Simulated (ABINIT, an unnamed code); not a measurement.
An input for ABINIT 10.8.3 (B2O3 (Cmc2_1)):

```
acell 3*1.0 Angstrom
rprim 
  3.908652957500 -2.309224812200 0.000000000000
  3.908652957500 2.309224812200 0.000000000000
  0.000000000000 0.000000000000 4.133428500000
ntypat 2
znucl 5 8
natom 10
typat 1 1 1 1 2 2 2 2 2 2
xred 
  0.324448730000 0.005559930000 0.432205470000
  0.675551270000 0.994440070000 0.932205470000
  0.005559930000 0.324448730000 0.932205470000
  0.994440070000 0.675551270000 0.432205470000
  0.245118930000 0.754881070000 0.499814370000
  0.754881070000 0.245118930000 0.999814370000
  0.660523020000 0.921122190000 0.581586350000
  0.339476980000 0.078877810000 0.081586350000
  0.921122190000 0.660523020000 0.081586350000
  0.078877810000 0.339476980000 0.581586350000
pp_dirpath "pseudos"
pseudos "B.upf, O.upf"
ecut 36
ngkpt 3 3 4
nshiftk 1
shiftk 0.11 0.21 0.31
kptopt 3
chksymbreak 0
istwfk *1
occopt 1
irdwfk 1
optdriver 99
bs_calctype 1
mbpt_sciss 2.954 eV
bs_loband 15
nband 35
bs_exchange_term 1
bs_coulomb_term 21
bs_coupling 0
bs_algorithm 2
bs_freq_mesh 0 18 0.1 eV
zcut 0.15 eV
ecuteps 3
ecutwfn 18
inclvkb 2
mdf_epsinf 3.03
irdden 1
bs_haydock_niter 300
bs_haydock_tol -0.02 0
indata_prefix "in"
outdata_prefix "out"
tmpdata_prefix "tmp"
```

```sh
OMP_NUM_THREADS=1 mpirun -n 4 abinit run.abi > log
```

How long will it take on 4 MPI ranks of Arm Neoverse V2, shared host, and how much memory?

It took 5.5 min; on shared hardware allow 2.8 min to 11 min. Peak host memory was 1.1 GiB.

The kernel grows as the square of the matrix size, and full diagonalisation as its cube.

[Paths, hosts, dates, memory and timing lines, banners, echoed tables and standing remarks are left out of the program output.]

[Logs are printed without paths, hosts, clocks, repeated set-up lines and the standing remarks that a program may print on its own settings, such as how far it seeks lower states.]

[Runs of the session that timed out or met a known fault of the program may be left out.]

[Hosts, paths, dates, database ids (printed as entryN), source tags and the programs' standing remarks are cut or masked in the printed files.]

[G0W0 gaps are taken among the corrected bands and points alone; a level outside them can change the order at an edge.]

[Where the unnamed code stands beside ABINIT at settings called matched, ABINIT's density can come from a denser mesh and the files from another edition; pairs whose starting gaps differed by over 0.03 eV were left out, so agreement reads better than it is.]
